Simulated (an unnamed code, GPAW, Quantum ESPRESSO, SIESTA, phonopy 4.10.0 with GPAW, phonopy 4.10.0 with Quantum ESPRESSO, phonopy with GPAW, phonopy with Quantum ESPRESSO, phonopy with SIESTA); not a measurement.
# BP (F-43m): modes at Γ in several programs, part 2 of 3

Wanted: relaxed cell and Γ modes of BP (F-43m), from more than one program.

unnamed code; DFT PBE, scalar-relativistic, plane waves, PAW (first level; the others are named where they enter).

So far, highest optical zone-centre mode (no LO-TO term) (cm⁻¹): step 5 (linear response in the unnamed code) 800.

### 7. Forces on displaced atoms, GPAW PBE (own cell)

Level of this step: DFT PBE, scalar-relativistic, plane waves, GPAW PAW setups (GPAW).

At the zone centre all cells move alike, so single atoms of the unit cell are moved, by 0.01 Å along the few directions that symmetry leaves unlike.

Contents of forces.py:

```python
import os
import numpy as np
from ase.io import read, write
from gpaw import GPAW, PW, FermiDirac
from glob import glob
from ase.parallel import parprint, world

def calculator(label):
    return GPAW(mode=PW(400), xc='PBE', kpts={'size': (8, 8, 8), 'gamma': True}, occupations=FermiDirac(0.01),
                convergence={'forces': 1e-4, 'density': 1e-7}, maxiter=200, txt=label + '.txt')

forces = []
for name in sorted(glob('POSCAR-*')):
    atoms = read(name, format='vasp')
    atoms.calc = calculator(name.replace('POSCAR', 'disp'))
    forces.append(atoms.get_forces())
    parprint(name, 'energy', round(atoms.get_potential_energy(), 6), 'eV  largest force', round(float(abs(forces[-1]).max()), 5), 'eV/A', flush=True)
if world.rank == 0:
    np.save('forces.npy', np.array(forces))
```

Contents of POSCAR:

```
B  P 
 1.0000000000000000
     0.0000000000000000    2.2754539999999972    2.2754539999999994
     2.2754539999999999    0.0000000000000000    2.2754539999999999
     2.2754539999999999    2.2754539999999981    0.0000000000000000
 B   P  
   1   1
Direct
  0.0000000000000000  0.0000000000000000  0.0000000000000000
  0.2500000000000000  0.2500000000000001  0.2499999999999999
```

Contents of displace.py:

```python
import phonopy
from phonopy.interface.calculator import read_crystal_structure, write_supercells_with_displacements

cell, info = read_crystal_structure('POSCAR', interface_mode='vasp')
ph = phonopy.Phonopy(cell, supercell_matrix=[1, 1, 1], primitive_matrix='P')
ph.generate_displacements(distance=0.01)
write_supercells_with_displacements('vasp', ph.supercell, ph.supercells_with_displacements)
ph.save('phonopy_disp.yaml')
print(len(ph.supercells_with_displacements), 'displaced supercells of', len(ph.supercell), 'atoms')
```

The run is started by

```
> python displace.py
> mpirun -n 2 gpaw python forces.py
```

The log of the run:

```text
POSCAR-001 energy -12.861446 eV  largest force 0.13347 eV/A
POSCAR-002 energy -12.861447 eV  largest force 0.13346 eV/A
```

Worked out from the results:

```
net force left over, by displaced cell : 1.00e-5, 0 eV/Å
```

The largest force component is 0.13 eV/Å. The forces are taken at 400 eV, well under the cutoff of the relaxation, so they carry a larger basis error.

### 8. Force constants by phonopy, GPAW PBE (own cell)

Forces over shifts give the constants, symmetry fills in the rest, and the drift of the forces is removed so that the acoustic modes vanish at Γ.

Contents of phonons.py:

```python
import numpy as np
import phonopy

ph = phonopy.load('phonopy_disp.yaml', produce_fc=False, is_nac=False)
f = np.load('forces.npy')
ph.forces = f - f.mean(axis=1, keepdims=True)
ph.produce_force_constants()
ph.symmetrize_force_constants()
ph.run_qpoints([[0, 0, 0]])
print('THz', np.round(ph.qpoints.frequencies[0], 3))
ph.set_irreps([0, 0, 0], degeneracy_tolerance=0.05)
ph.show_irreps()
```

The run is started by

```
> python phonons.py
```

The log of the run:

```text
THz [-0.    -0.     0.    23.992 23.992 23.992]

-------------------------------
  Irreducible representations
-------------------------------
q-point: [0. 0. 0.]
Point group: -43m
Point group at q-point: -43m

Original rotation matrices:

     1         2         3         4         5         6
 --------  --------  --------  --------  --------  --------
  1  0  0   0  1  0   0  0  1  -1 -1 -1  -1 -1 -1   1  0  0
  0  1  0   0  0  1  -1 -1 -1   1  0  0   0  0  1  -1 -1 -1
  0  0  1  -1 -1 -1   1  0  0   0  1  0   0  1  0   0  0  1

     7         8         9        10        11        12
 --------  --------  --------  --------  --------  --------
  0  1  0   0  0  1  -1 -1 -1   1  0  0   0  1  0   0  0  1
  1  0  0   0  1  0   1  0  0   0  1  0   0  0  1  -1 -1 -1
 -1 -1 -1   1  0  0   0  0  1  -1 -1 -1   1  0  0   0  1  0

    13        14        15        16        17        18
 --------  --------  --------  --------  --------  --------
  1  0  0   0  1  0   0  0  1  -1 -1 -1   0  1  0   0  0  1
 -1 -1 -1   1  0  0   0  1  0   0  0  1  -1 -1 -1   1  0  0
  0  1  0   0  0  1  -1 -1 -1   1  0  0   0  0  1  -1 -1 -1

    19        20        21        22        23        24
 --------  --------  --------  --------  --------  --------
 -1 -1 -1   1  0  0   0  0  1  -1 -1 -1   1  0  0   0  1  0
  0  1  0   0  0  1   1  0  0   0  1  0   0  0  1  -1 -1 -1
  1  0  0   0  1  0   0  1  0   0  0  1  -1 -1 -1   1  0  0

Transformation matrix:

 0.000  0.500  0.500
-0.500 -0.500  0.000
 0.500  0.000  0.500

Rotation matrices after transformation matrix:

     E        S4        C2        S4        C2        sgd
 --------  --------  --------  --------  --------  --------
  1  0  0   0  1  0  -1  0  0   0 -1  0   1  0  0   0  1  0
  0  1  0  -1  0  0   0 -1  0   1  0  0   0 -1  0   1  0  0
  0  0  1   0  0 -1   0  0  1   0  0 -1   0  0 -1   0  0  1

    C2        sgd       C3        sgd       C3        S4
 --------  --------  --------  --------  --------  --------
 -1  0  0   0 -1  0   0  0  1   0  0 -1   0  0  1   0  0 -1
  0  1  0  -1  0  0   1  0  0   0  1  0  -1  0  0   0 -1  0
  0  0 -1   0  0  1   0  1  0  -1  0  0   0 -1  0   1  0  0

    C3        sgd       C3        S4        C3        S4
 --------  --------  --------  --------  --------  --------
  0  0 -1   0  0  1   0  0 -1   0  0  1   0  1  0  -1  0  0
  1  0  0   0  1  0  -1  0  0   0 -1  0   0  0  1   0  0 -1
  0 -1  0   1  0  0   0  1  0  -1  0  0   1  0  0   0  1  0

    C3        sgd       C3        sgd       C3        S4
 --------  --------  --------  --------  --------  --------
  0 -1  0   1  0  0   0 -1  0   1  0  0   0  1  0  -1  0  0
  0  0  1   0  0 -1   0  0 -1   0  0  1   0  0 -1   0  0  1
 -1  0  0   0 -1  0   1  0  0   0  1  0  -1  0  0   0 -1  0

Character table:

  1 (  -0.000): T2
    ( 3,   0.0) ( 1, 180.0) ( 1, 180.0) ( 1, 180.0) ( 1, 180.0) ( 1,   0.0)
    ( 1, 180.0) ( 1,   0.0) ( 0,   0.0) ( 1,   0.0) ( 0,   0.0) ( 1, 180.0)
    ( 0,   0.0) ( 1,   0.0) ( 0,   0.0) ( 1, 180.0) ( 0,   0.0) ( 1, 180.0)
    ( 0,   0.0) ( 1,   0.0) ( 0,   0.0) ( 1,   0.0) ( 0,   0.0) ( 1, 180.0)

  4 (  23.992): T2
    ( 3,   0.0) ( 1, 180.0) ( 1, 180.0) ( 1, 180.0) ( 1, 180.0) ( 1,   0.0)
    ( 1, 180.0) ( 1,   0.0) ( 0,   0.0) ( 1,   0.0) ( 0,   0.0) ( 1, 180.0)
    ( 0,   0.0) ( 1,   0.0) ( 0,   0.0) ( 1, 180.0) ( 0,   0.0) ( 1, 180.0)
    ( 0,   0.0) ( 1,   0.0) ( 0,   0.0) ( 1,   0.0) ( 0,   0.0) ( 1, 180.0)
```

Numbers from this step:

- highest optical zone-centre mode (no LO-TO term): 800.3 cm⁻¹
- lowest optical zone-centre mode: 800.3 cm⁻¹

No LO-TO term; unit eigenvectors of the mass-weighted matrix. Modes at Γ, with each element's share of the kinetic energy:

```
mode  frequency (cm⁻¹)  symmetry  B %  P %
   1               0.0        T2   26   74
   2               0.0        T2   26   74
   3               0.0        T2   26   74
   4             800.3        T2   74   26
   5             800.3        T2   74   26
   6             800.3        T2   74   26
```

The highest optical mode goes from 799.8 cm⁻¹ in the first level to 800.3 cm⁻¹, in a cell 0.2 % larger.

### 9. The two compared: unnamed-code PBE and GPAW PBE 400 (own cell)

Modes are matched by rank at each shared wavevector, so modes of unlike symmetry can be paired where their order differs.

Numbers from this step:

* root-mean-square difference: 0.5 cm⁻¹
* largest difference: 0.5 cm⁻¹

Mode numbers are those of the first run; the acoustic modes at Γ are left out. Frequencies side by side, by row:

```
q (reciprocal lattice)  mode  unnamed PBE (cm⁻¹)  GPAW PBE 400 (own cell) (cm⁻¹)
                 0 0 0     4              799.8                           800.3
                 0 0 0     5              799.8                           800.3
                 0 0 0     6              799.8                           800.3
```

The largest difference on the solved modes is 0.50 cm⁻¹, 0.063 % of the first level's highest frequency.

### 10. Forces on displaced atoms, Quantum ESPRESSO PBE

Plane waves with JTH PAW potentials: the basis doesn't move with the atoms and converges with the cutoff.

This step: DFT PBE, scalar-relativistic, plane waves, JTH PAW pseudopotentials (Quantum ESPRESSO 7.5).

Contents of forces.py:

```python
import os
import numpy as np
from ase.io import read, write
from ase.calculators.espresso import Espresso, EspressoProfile
from glob import glob

def calculator(label):
    return Espresso(profile=EspressoProfile(command='mpirun -n 2 pw.x -nk 2', pseudo_dir=os.path.abspath('pseudo')), directory=label,
                    pseudopotentials={'B': 'B.upf', 'P': 'P.upf'}, kpts=(8, 8, 8),
                    input_data=dict(ecutwfc=40.0, ecutrho=200.0, occupations='smearing', smearing='gaussian', degauss=0.002, conv_thr=1e-10,
                                    mixing_beta=0.7, electron_maxstep=200, tprnfor=True, tstress=False))

forces = []
for name in sorted(glob('POSCAR-*')):
    atoms = read(name, format='vasp')
    atoms.calc = calculator(name.replace('POSCAR', 'disp'))
    forces.append(atoms.get_forces())
    print(name, 'energy', round(atoms.get_potential_energy(), 6), 'eV  largest force', round(float(abs(forces[-1]).max()), 5), 'eV/A', flush=True)
np.save('forces.npy', np.array(forces))
```

Contents of POSCAR:

```
B  P 
 1.0000000000000000
    -0.0000000000000000    2.2742601644156069    2.2742601644156069
     2.2742601644156069    0.0000000000000000    2.2742601644156069
     2.2742601644156069    2.2742601644156069    0.0000000000000000
 B   P  
   1   1
Direct
 -0.0000000000000000  0.0000000000000000  0.0000000000000000
  0.2500000000000000  0.2500000000000000  0.2500000000000000
```

displace.py is that of step 7.

The run is started by

```
> python displace.py
> python forces.py
```

The log of the run:

```text
POSCAR-001 energy -912.361602 eV  largest force 0.13386 eV/A
POSCAR-002 energy -912.361602 eV  largest force 0.13386 eV/A
```

The largest force component is 0.13 eV/Å.

### 11. Force constants by phonopy, Quantum ESPRESSO PBE

phonons.py is that of step 8.

The run is started by

```
> python phonons.py
```

The log of the run:

```text
THz [-0.    -0.     0.    24.028 24.028 24.028]

-------------------------------
  Irreducible representations
-------------------------------
q-point: [0. 0. 0.]
Point group: -43m
Point group at q-point: -43m

Original rotation matrices:

     1         2         3         4         5         6
 --------  --------  --------  --------  --------  --------
  1  0  0   0  1  0   0  0  1  -1 -1 -1  -1 -1 -1   1  0  0
  0  1  0   0  0  1  -1 -1 -1   1  0  0   0  0  1  -1 -1 -1
  0  0  1  -1 -1 -1   1  0  0   0  1  0   0  1  0   0  0  1

     7         8         9        10        11        12
 --------  --------  --------  --------  --------  --------
  0  1  0   0  0  1  -1 -1 -1   1  0  0   0  1  0   0  0  1
  1  0  0   0  1  0   1  0  0   0  1  0   0  0  1  -1 -1 -1
 -1 -1 -1   1  0  0   0  0  1  -1 -1 -1   1  0  0   0  1  0

    13        14        15        16        17        18
 --------  --------  --------  --------  --------  --------
  1  0  0   0  1  0   0  0  1  -1 -1 -1   0  1  0   0  0  1
 -1 -1 -1   1  0  0   0  1  0   0  0  1  -1 -1 -1   1  0  0
  0  1  0   0  0  1  -1 -1 -1   1  0  0   0  0  1  -1 -1 -1

    19        20        21        22        23        24
 --------  --------  --------  --------  --------  --------
 -1 -1 -1   1  0  0   0  0  1  -1 -1 -1   1  0  0   0  1  0
  0  1  0   0  0  1   1  0  0   0  1  0   0  0  1  -1 -1 -1
  1  0  0   0  1  0   0  1  0   0  0  1  -1 -1 -1   1  0  0

Transformation matrix:

 0.000  0.500  0.500
-0.500 -0.500  0.000
 0.500  0.000  0.500

Rotation matrices after transformation matrix:

     E        S4        C2        S4        C2        sgd
 --------  --------  --------  --------  --------  --------
  1  0  0   0  1  0  -1  0  0   0 -1  0   1  0  0   0  1  0
  0  1  0  -1  0  0   0 -1  0   1  0  0   0 -1  0   1  0  0
  0  0  1   0  0 -1   0  0  1   0  0 -1   0  0 -1   0  0  1

    C2        sgd       C3        sgd       C3        S4
 --------  --------  --------  --------  --------  --------
 -1  0  0   0 -1  0   0  0  1   0  0 -1   0  0  1   0  0 -1
  0  1  0  -1  0  0   1  0  0   0  1  0  -1  0  0   0 -1  0
  0  0 -1   0  0  1   0  1  0  -1  0  0   0 -1  0   1  0  0

    C3        sgd       C3        S4        C3        S4
 --------  --------  --------  --------  --------  --------
  0  0 -1   0  0  1   0  0 -1   0  0  1   0  1  0  -1  0  0
  1  0  0   0  1  0  -1  0  0   0 -1  0   0  0  1   0  0 -1
  0 -1  0   1  0  0   0  1  0  -1  0  0   1  0  0   0  1  0

    C3        sgd       C3        sgd       C3        S4
 --------  --------  --------  --------  --------  --------
  0 -1  0   1  0  0   0 -1  0   1  0  0   0  1  0  -1  0  0
  0  0  1   0  0 -1   0  0 -1   0  0  1   0  0 -1   0  0  1
 -1  0  0   0 -1  0   1  0  0   0  1  0  -1  0  0   0 -1  0

Character table:

  1 (  -0.000): T2
    ( 3,   0.0) ( 1, 180.0) ( 1, 180.0) ( 1, 180.0) ( 1, 180.0) ( 1,   0.0)
    ( 1, 180.0) ( 1,   0.0) ( 0,   0.0) ( 1,   0.0) ( 0,   0.0) ( 1, 180.0)
    ( 0,   0.0) ( 1,   0.0) ( 0,   0.0) ( 1, 180.0) ( 0,   0.0) ( 1, 180.0)
    ( 0,   0.0) ( 1,   0.0) ( 0,   0.0) ( 1,   0.0) ( 0,   0.0) ( 1, 180.0)

  4 (  24.028): T2
    ( 3,   0.0) ( 1, 180.0) ( 1, 180.0) ( 1, 180.0) ( 1, 180.0) ( 1,   0.0)
    ( 1, 180.0) ( 1,   0.0) ( 0,   0.0) ( 1,   0.0) ( 0,   0.0) ( 1, 180.0)
    ( 0,   0.0) ( 1,   0.0) ( 0,   0.0) ( 1, 180.0) ( 0,   0.0) ( 1, 180.0)
    ( 0,   0.0) ( 1,   0.0) ( 0,   0.0) ( 1,   0.0) ( 0,   0.0) ( 1, 180.0)
```

Worked out from the results:

```
highest optical zone-centre mode (no LO-TO term) : 801.5 cm⁻¹
lowest optical zone-centre mode                  : 801.5 cm⁻¹
```

No LO-TO term; unit eigenvectors of the mass-weighted matrix. Modes at Γ, with each element's share of the kinetic energy:

```
mode  frequency (cm⁻¹)  symmetry  B %  P %
   1               0.0        T2   26   74
   2               0.0        T2   26   74
   3               0.0        T2   26   74
   4             801.5        T2   74   26
   5             801.5        T2   74   26
   6             801.5        T2   74   26
```

The highest optical mode goes from 799.8 cm⁻¹ in the first level to 801.5 cm⁻¹ in the same cell.

### 12. The two compared: unnamed-code PBE and Quantum ESPRESSO PBE JTH PAW 40

Modes are paired by rank here, not by symmetry.

Numbers from this step:

* root-mean-square difference: 1.67 cm⁻¹
* largest difference: 1.67 cm⁻¹

Mode numbers are those of the first run; the acoustic modes at Γ are left out. Frequencies side by side, by row:

```
q (reciprocal lattice)  mode  unnamed PBE (cm⁻¹)  Quantum ESPRESSO PBE JTH PAW 40 (cm⁻¹)
                 0 0 0     4              799.8                                   801.5
                 0 0 0     5              799.8                                   801.5
                 0 0 0     6              799.8                                   801.5
```

The largest difference on the solved modes is 1.67 cm⁻¹, 0.21 % of the first level's highest frequency.

(Continued in part 3 of 3.)

[Host names and launcher messages were left out of these logs when they were recorded.]

[Logs are printed without paths, hosts, clocks, repeated set-up lines and the standing remarks that a program may print on its own settings, such as how far it seeks lower states.]

[Hosts, paths, dates, database ids (printed as entryN), source tags and the programs' standing remarks are cut or masked in the printed files.]
